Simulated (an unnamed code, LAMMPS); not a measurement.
**Molecular dynamics of glassy CaAl2SiO6 (110 atoms)**

Aim: follow glassy CaAl2SiO6 (110 atoms) for a short time with forces from DFT, then look at structure and electrons in the last frame.

Program: the unnamed code. Level of theory: Kohn-Sham DFT, PBEsol, PAW (set soft_2), plane waves. Results are calculated unless marked as measured.

**What experiment says.** A Ca0.33Al0.67Si0.33O2 glass plate was measured by high-energy x-ray diffraction at 20 K and the Si-O distance was fitted in the PDF (“Polyhedral units and network connectivity in calcium aluminosilicate glasses from high-energy x-ray diffraction”, 2000, arxiv:cond-mat/0007490): nearest Si–O distance 1.6 Å; nearest Al–O distance 1.75 Å; number of O about Al 3.95; nearest Ca–O distance 2.34 Å; number of O about Ca 5.3.

Report form: the programs' logs are mostly left out.

### 1. Set-up

The cell holds 110 atoms: 22 Al, 11 Ca, 66 O and 11 Si. Its edges and angles: a = 10.972 Å, b = 10.972 Å, c = 10.972 Å, α = 90.0°, β = 90.0°, γ = 90.0°. 110 atoms (22 Al, 11 Ca, 66 O, 11 Si) placed at random at 2.9 g/cm³, melted at 4500 K for 20 ps at fixed volume with the Morse and Coulomb pair potential with partial charges (Pedone, Malavasi, Menziani, Cormack and Segre, J. Phys. Chem. B 110, 11780 (2006)). Quenched from 4500 K to 300 K at 10 K/ps and fixed volume, held 20 ps at zero pressure.

What the set-up can't give: The quench rate of 10 K/ps is many orders above laboratory rates, so the cell is likely richer in defects and strain than a real sample. The network of bonds at the start is that of the classical potential that made the cell. Sampling is at Γ alone, for a cell whose shortest periodic width is 11 Å.

### 2. How the cell was made

A classical potential supplies the starting structure, since it reaches far longer times than DFT.

This step: classical MD, Morse and Coulomb pair potential with partial charges (Pedone, Malavasi, Menziani, Cormack and Segre, J. Phys. Chem. B 110, 11780 (2006)) (LAMMPS 22 Jul 2025 - Update 4).

in.lmp reads:

```
# melt-quench of Al22Ca11O66Si11
units metal
atom_style charge
boundary p p p
region box block 0 11.1194 0 11.1194 0 11.1194
create_box 4 box
mass 1 26.9815   # Al
mass 2 40.0780   # Ca
mass 3 15.9990   # O
mass 4 28.0850   # Si
create_atoms 1 random 22 847091 NULL overlap 1.5 maxtry 2000
create_atoms 2 random 11 847098 NULL overlap 1.5 maxtry 2000
create_atoms 3 random 66 847105 NULL overlap 1.5 maxtry 2000
create_atoms 4 random 11 847112 NULL overlap 1.5 maxtry 2000
pair_style hybrid/overlay pedone 5.5 coul/long 8.0
pair_coeff * * coul/long
pair_coeff 1 3 pedone 0.361581 1.900442 2.164818 0.9   # Al-O
pair_coeff 2 3 pedone 0.030211 2.241334 2.923245 5   # Ca-O
pair_coeff 3 3 pedone 0.042395 1.379316 3.618701 22   # O-O
pair_coeff 3 4 pedone 0.340554 2.006700 2.100000 1   # Si-O
set type 1 charge 1.8
set type 2 charge 1.2
set type 3 charge -1.2
set type 4 charge 2.4
kspace_style pppm 1.0e-4
neigh_modify delay 0 every 1 check yes
thermo_style custom step time temp pe press density
thermo_modify norm yes
timestep 0.002
thermo 100
min_style cg
minimize 1e-4 1e-4 200 2000
reset_timestep 0
velocity all create 4500 847092 mom yes dist gaussian
# [... 11 lines left out ...]
fix md all nvt temp 4500 300 0.2
run 210000 post no
unfix md
thermo 3333
fix md all npt temp 300 300 0.2 iso 0 0 2
run 10000 post no
unfix md
write_dump all custom glass.dump id type xs ys zs modify sort id
```

Run with:

```console
> lmp -in in.lmp -log none -nocite
```

### 3. Single point at the start

The forces at the start show how far the geometry lies from a minimum of this functional.

input.yaml reads:

```yaml
crystal:
  lattice:
    - [10.97159, 0.0, 0.0]
    - [0.0, 10.97159, 0.0]
    - [0.0, 0.0, 10.97159]
  atoms:
    - { symbol: Al, position: [0.87022, 0.34175, 0.71248] }
    - { symbol: Al, position: [0.24888, 0.97124, 0.15342] }
    - { symbol: Al, position: [0.1103, 0.64385, 0.45646] }
    - { symbol: Al, position: [0.26766, 0.01355, 0.44217] }
    - { symbol: Al, position: [0.85164, 0.60948, 0.10061] }
    - { symbol: Al, position: [0.52539, 0.14642, 0.35134] }
    - { symbol: Al, position: [0.88079, 0.78011, 0.59094] }
    - { symbol: Al, position: [0.66065, 0.37036, 0.51655] }
    - { symbol: Al, position: [0.67565, 0.89049, 0.44902] }
    - { symbol: Al, position: [0.60183, 0.06319, 0.06916] }
    - { symbol: Al, position: [0.36878, 0.68083, 0.31381] }
    - { symbol: Al, position: [0.38414, 0.22744, 0.1524] }
    - { symbol: Al, position: [0.62136, 0.78276, 0.19099] }
    - { symbol: Al, position: [0.29466, 0.89128, 0.88] }
    - { symbol: Al, position: [0.17538, 0.14736, 0.96952] }
    - { symbol: Al, position: [0.79512, 0.10821, 0.30774] }
    - { symbol: Al, position: [0.9871, 0.31633, 0.09346] }
    - { symbol: Al, position: [0.96007, 0.01862, 0.07038] }
    - { symbol: Al, position: [0.40984, 0.1753, 0.58086] }
    - { symbol: Al, position: [0.98516, 0.47772, 0.8945] }
    - { symbol: Al, position: [0.4724, 0.66572, 0.79374] }
    - { symbol: Al, position: [0.44601, 0.48801, 0.62326] }
    - { symbol: Ca, position: [0.83385, 0.62262, 0.37029] }
    - { symbol: Ca, position: [0.70963, 0.10553, 0.59073] }
    - { symbol: Ca, position: [0.71825, 0.80374, 0.92634] }
    - { symbol: Ca, position: [0.85966, 0.0161, 0.79273] }
    - { symbol: Ca, position: [0.06934, 0.77081, 0.00297] }
    - { symbol: Ca, position: [0.02266, 0.88292, 0.31329] }
    - { symbol: Ca, position: [0.12353, 0.55855, 0.19545] }
    - { symbol: Ca, position: [0.17428, 0.30018, 0.68951] }
    - { symbol: Ca, position: [0.26666, 0.47304, 0.93799] }
    - { symbol: Ca, position: [0.15729, 0.9669, 0.6825] }
    - { symbol: Ca, position: [0.46372, 0.28511, 0.83189] }
    - { symbol: O, position: [0.31313, 0.88265, 0.03956] }
    - { symbol: O, position: [0.20726, 0.68357, 0.34619] }
    - { symbol: O, position: [0.04475, 0.27027, 0.49847] }
    - { symbol: O, position: [0.69749, 0.45751, 0.3937] }
    - { symbol: O, position: [0.00809, 0.35214, 0.7885] }
    - { symbol: O, position: [0.20378, 0.77746, 0.80383] }
    - { symbol: O, position: [0.01881, 0.49511, 0.40516] }
    - { symbol: O, position: [0.24701, 0.66485, 0.06513] }
    - { symbol: O, position: [0.77772, 0.22498, 0.80431] }
    - { symbol: O, position: [0.80102, 0.89868, 0.55142] }
    - { symbol: O, position: [0.7584, 0.26846, 0.26956] }
    - { symbol: O, position: [0.25034, 0.25503, 0.88678] }
    - { symbol: O, position: [0.72033, 0.16154, 0.02187] }
    - { symbol: O, position: [0.08152, 0.42656, 0.03874] }
    - { symbol: O, position: [0.65118, 0.95772, 0.80751] }
    - { symbol: O, position: [0.97145, 0.09813, 0.6513] }
    - { symbol: O, position: [0.4187, 0.4898, 0.4633] }
    - { symbol: O, position: [0.70599, 0.78302, 0.33887] }
    - { symbol: O, position: [0.65459, 0.03639, 0.36966] }
    - { symbol: O, position: [0.70723, 0.67403, 0.1064] }
    - { symbol: O, position: [0.09877, 0.02895, 0.46136] }
    - { symbol: O, position: [0.26991, 0.94366, 0.30036] }
    - { symbol: O, position: [0.09997, 0.57056, 0.82146] }
    - { symbol: O, position: [0.42041, 0.51874, 0.76975] }
    - { symbol: O, position: [0.88409, 0.11439, 0.43239] }
    - { symbol: O, position: [0.45635, 0.74491, 0.16952] }
    - { symbol: O, position: [0.4134, 0.08547, 0.44902] }
    - { symbol: O, position: [0.29675, 0.87876, 0.5457] }
    - { symbol: O, position: [0.42842, 0.70304, 0.64066] }
    - { symbol: O, position: [0.98198, 0.74333, 0.46264] }
    - { symbol: O, position: [0.15469, 0.62646, 0.59867] }
    - { symbol: O, position: [0.9629, 0.69049, 0.18604] }
    - { symbol: O, position: [0.46996, 0.55394, 0.01377] }
    - { symbol: O, position: [0.02315, 0.15805, 0.01516] }
    - { symbol: O, position: [0.61826, 0.47834, 0.63479] }
    - { symbol: O, position: [0.45301, 0.75191, 0.41326] }
    - { symbol: O, position: [0.26247, 0.1307, 0.11834] }
    - { symbol: O, position: [0.5543, 0.893, 0.55219] }
    - { symbol: O, position: [0.87162, 0.03151, 0.19197] }
    - { symbol: O, position: [0.83944, 0.49076, 0.20386] }
    - { symbol: O, position: [0.21278, 0.38473, 0.39089] }
    - { symbol: O, position: [0.40546, 0.93558, 0.7772] }
    - { symbol: O, position: [0.09281, 0.94808, 0.13215] }
    - { symbol: O, position: [0.35528, 0.53193, 0.25696] }
    - { symbol: O, position: [0.61558, 0.41514, 0.17018] }
    [... 26 atom lines left out ...]
    - { symbol: Si, position: [0.42993, 0.81599, 0.54571] }
    - { symbol: Si, position: [0.74596, 0.27566, 0.93848] }
    - { symbol: Si, position: [0.53609, 0.4349, 0.04354] }
    - { symbol: Si, position: [0.71275, 0.56632, 0.70069] }
    - { symbol: Si, position: [0.72792, 0.40527, 0.25239] }
    - { symbol: Si, position: [0.11614, 0.68414, 0.72842] }
kpoints:
  mp_grid: { grid: [1, 1, 1] }
hamiltonian:
  xc: pbesol
scf:
  occupations: { method: gaussian, width: 0.025 }
output:
  forces: true
```

Run with:

```console
> dft run input.yaml --threads 4 --pin off --max-ram 8192MiB --backend cpu --events-out ev --progress --plain --runs-dir out
```

The job ended after 15 s (4 threads of Arm Neoverse V1, shared host; peak memory 1.8 GiB; 58 s of CPU time).

Numbers from this run:

```yaml
free_energy: -75269.8809 eV
free_energy_per_atom: -684.2716 eV/atom
scf_cycles: 10
r_m_s_force_component: 1.296 eV/Å
longest_force: 6.388 eV/Å
fermi_energy: 7.05 eV
```

The r.m.s. force component of 1.3 eV/Å sets the starting point.

Neighbours are counted within 2.27 Å (O-Al), 2.83 Å (O-Ca), 1.95 Å (O-Si).

Length of the force by element and coordination:

```
element  coordination  atoms  mean length of the force (eV/Å)  spread  least   most
     Al           all     22                             1.72   0.949  0.289   4.35
     Al             4     19                             1.78   0.971  0.289   4.35
     Al             5      3                             1.37   0.699  0.400   2.02
     Ca           all     11                            0.870   0.391  0.297   1.55
     Ca             4      1                             1.55       0   1.55   1.55
     Ca             5      2                             1.13  0.0221   1.11   1.15
     Ca             6      3                             0.66   0.259  0.297  0.881
     Ca             7      5                            0.757   0.372  0.297   1.22
      O           all     66                             1.89    1.16  0.227   5.96
      O             2     15                             2.29    1.20  0.680   5.11
      O             3     34                             1.81    1.09  0.227   5.96
      O             4     16                             1.74    1.20  0.357   5.28
      O             5      1                             1.04       0   1.04   1.04
     Si           all     11                             3.05    1.71  0.615   6.39
     Si             3      1                             6.39       0   6.39   6.39
     Si             4     10                             2.71    1.41  0.615   4.49
```

### 4. Dynamics started at 300 K

A Nosé–Hoover thermostat steers the temperature while disturbing the dynamics little. The time step is 1.0 fs.

Edit input.yaml of step 3 so:

```diff
@@ -15 +15,8 @@
   forces: true
+md:
+  timestep: 1.0
+  n_steps: 246
+  ensemble: nvt_nose_hoover
+  temperature: 300
+  initial_velocities: maxwell_boltzmann
+  seed: 1059
```

Elapsed: 33 min, on 4 threads; peak memory 1.9 GiB; 2.2 h of CPU time.

The program notes that it switched symmetry off.

The trajectory, sampled:

```
time (fs)  T (K)  potential (meV/atom)  conserved (meV/atom)
      0.0    300                   0.0                  0.00
     16.0    421                 -16.1                 -0.08
     33.0    434                 -19.7                 -0.12
     49.0    462                 -26.1                 -0.14
     66.0    438                 -26.4                 -0.13
     82.0    429                 -28.2                 -0.14
     98.0    367                 -22.4                 -0.13
    115.0    418                 -30.8                 -0.14
    131.0    362                 -25.8                 -0.11
    148.0    344                 -25.8                 -0.12
    164.0    351                 -28.6                 -0.12
    180.0    336                 -29.0                 -0.11
    197.0    346                 -32.6                 -0.13
    213.0    328                 -32.4                 -0.13
    230.0    317                 -33.1                 -0.14
    246.0    314                 -34.7                 -0.15
```

Mean square displacement from the first frame to the last: Al 0.036 Å², Ca 0.12 Å², O 0.069 Å², Si 0.041 Å².

Table of mean square displacement by time lag:

```
time lag (fs)  Al (Å²)  Ca (Å²)   O (Å²)  Si (Å²)
          1.0   3.3e-5   2.0e-5   6.0e-5   3.8e-5
          6.0  0.00116   7.3e-4  0.00210  0.00132
         11.0  0.00363  0.00243  0.00645  0.00397
         21.0   0.0103  0.00845   0.0175  0.00979
         26.0   0.0134   0.0125   0.0226   0.0119
         31.0   0.0160   0.0171   0.0272   0.0136
         36.0   0.0181   0.0219   0.0315   0.0152
         41.0   0.0198   0.0270   0.0357   0.0171
         51.0   0.0229   0.0370   0.0431   0.0210
         56.0   0.0244   0.0418   0.0458   0.0225
         62.0   0.0262   0.0473   0.0485   0.0241
         67.0   0.0274   0.0514   0.0504   0.0256
         72.0   0.0284   0.0552   0.0523   0.0274
         82.0   0.0300   0.0614   0.0560   0.0314
         87.0   0.0305   0.0640   0.0575   0.0330
         92.0   0.0310   0.0662   0.0588   0.0342
         97.0   0.0315   0.0681   0.0600   0.0349
        102.0   0.0320   0.0698   0.0611   0.0355
        112.0   0.0333   0.0729   0.0634   0.0366
        117.0   0.0340   0.0744   0.0645   0.0373
        123.0   0.0348   0.0761   0.0656   0.0379
```

Over the second half of 246 fs the temperature averages 352 K with swings of 20 K r.m.s. The conserved energy stays within 0.17 meV/atom, peak to peak. From first frame to last Ca has the largest mean square displacement, 0.12 Å² at the end; the farthest move is 0.88 Å. The mean temperature of 352 K lies well off the 300 K of the input, so the thermostat hasn't yet brought the run to equilibrium. The count of bonds goes from 219 in the first frame to 221 in the last, by one set of cutoffs: 3 pairs passed out of them and 5 came within. The run spans 0.25 ps, too short for its means to be equilibrium values.

### 5. Structure statistics late in the run

The g(r) is a mean over the second half; what follows it is taken at the last frame.

Bonds before and after, by the cutoffs listed below:

```
pair  bonds before  bonds after  mean before (Å)  mean after (Å)  spread before (Å)  spread after (Å)
O-Al            94           95            1.809           1.813              0.144             0.108
O-Ca            80           81            2.546           2.507              0.247             0.243
O-Si            45           45            1.631           1.659              0.097             0.066
```

Density 3.02 g/cm³, 12.01 Å³ an atom.

Mean of 14 frames. g(r), total and by pair (bins of 0.2 Å):

```
r (Å)  total   O-O  O-Al  O-Ca  O-Si  Al-Al  Al-Ca
 1.50   0.24  0.00  0.00  0.00  2.03   0.00   0.00
 1.70   2.59  0.00  6.00  0.00  9.56   0.00   0.00
 1.90   1.02  0.00  4.09  0.00  0.35   0.00   0.00
 2.10   0.14  0.01  0.31  0.48  0.01   0.00   0.00
 2.30   0.58  0.10  0.11  4.28  0.00   0.00   0.00
 2.50   0.81  1.22  0.09  2.89  0.00   0.02   0.00
 2.70   1.25  2.91  0.10  0.98  0.01   0.90   0.10
 2.90   1.12  2.15  0.14  0.52  0.16   1.31   1.64
 3.10   1.18  1.46  0.48  0.29  0.46   2.53   2.74
 3.30   0.97  0.83  0.69  0.34  0.93   2.68   2.46
 3.50   1.02  0.81  1.20  0.58  1.33   0.79   1.79
 3.70   0.90  0.60  1.18  0.67  1.38   0.25   1.17
 3.90   0.98  0.60  1.37  0.97  1.42   0.48   1.50
 4.10   1.10  0.65  1.63  1.20  1.85   0.60   0.61
 4.30   1.06  0.66  1.52  1.25  1.51   0.53   0.52
 4.50   1.06  0.97  1.34  1.08  1.09   0.88   0.54
 4.70   1.01  1.16  0.88  1.25  0.84   1.19   0.54
 4.90   0.95  1.23  0.65  1.38  0.59   0.72   0.47
 5.10   1.02  1.29  0.70  1.17  0.68   0.99   0.96
 5.30   1.02  1.27  0.81  0.77  0.70   1.17   1.12
```

Bonds by pair of elements; cutoffs follow the first minimum of g(r), held within bounds set by covalent radii, and pairs that aren't listed don't count as bonded:

```
pair A-B  cutoff (Å)  bonds  mean length (Å)  spread (Å)  shortest (Å)  B about A  A about B
    O-Al        2.43     95             1.81       0.108          1.63       1.44       4.32
    O-Ca        3.18     81             2.51       0.243          2.15       1.23       7.36
    O-Si        2.16     45             1.66       0.066          1.57      0.682       4.09
```

How many atoms have how many bonded neighbours:

```
element  mean  2   3   4  5  6  7  8  10
     Al  4.32  0   0  16  5  1  0  0   0
     Ca  7.36  0   0   0  0  3  3  4   1
      O  3.35  6  33  25  2  0  0  0   0
     Si  4.09  0   0  10  1  0  0  0   0
```

Bond angles (no mean is given where the spread exceeds 20°):

```
  angle  count  mean (°)  spread (°)
 O-Al-O    161       108        19.3
Al-O-Ca    101       104        19.8
 O-Si-O     70       109        11.1
Ca-O-Si     45         -           -
```

Oxygen atoms by the number of network formers (Si, P, Ge, B, Al, As, Ga) bound to them:

```
network formers bound to O  O atoms  per cent
                         0        0         0
                         1        6       9.1
                         2       46      69.7
                         3       14      21.2
```

Network units: each former by its oxygen neighbours and how many of them bridge to another former:

```
former  O neighbours  bridging O  atoms
    Si             4           3      2
    Si             4           4      8
    Si             5           4      1
    Al             4           3      3
    Al             4           4     13
    Al             5           5      5
    Al             6           6      1
```

Bond length by coordination (bonds to H left out):

```
element  coordination  atoms  mean bond length (Å)
     Al             4     16                  1.78
     Al             5      5                  1.86
     Al             6      1                  2.02
     Ca             6      3                  2.45
     Ca             7      3                  2.42
     Ca             8      4                  2.55
     Ca            10      1                  2.67
      O             2      6                  1.67
      O             3     33                  1.94
      O             4     25                  2.13
      O             5      2                  2.42
     Si             4     10                  1.65
     Si             5      1                  1.76
```

Rings of the network by King's shortest-path rule, up to 12 atoms, one path for each pair of neighbours; H, halogens, alkali and alkaline-earth atoms are left out, and the last column divides by all other atoms, bonded or not:

```
ring size (atoms)  rings  per network atom
                4      7             0.071
                6     10             0.101
                8     19             0.192
               10     29             0.293
               12     17             0.172
```

For some of the pairs, g(r) has its first main peak near 2.7 Å (O-O), 1.8 Å (O-Al), 2.4 Å (O-Ca), 1.6 Å (O-Si) and 3.2 Å (Al-Al). By these cutoffs 73 % of Al atoms have 4, 36 % of Ca atoms have 8, 50 % of O atoms have 3 and 91 % of Si atoms have 4 bonded neighbours. 70 % of the oxygens bridge two formers (Si and Al) and 9 % are non-bridging; 21 % join three. The commonest Al unit has 4 oxygens, 4 of them shared with other formers (13 of 22 atoms). Rings of 10 atoms are the most common (35 % of those counted); sizes run from 4 to 12, where the search stops.

(Continued in part 2 of 2.)

[Logs are printed without paths, hosts, clocks, repeated set-up lines and the standing remarks that a program may print on its own settings, such as how far it seeks lower states.]

[Hosts, paths, dates, database ids (printed as entryN), source tags and the programs' standing remarks are cut or masked in the printed files.]
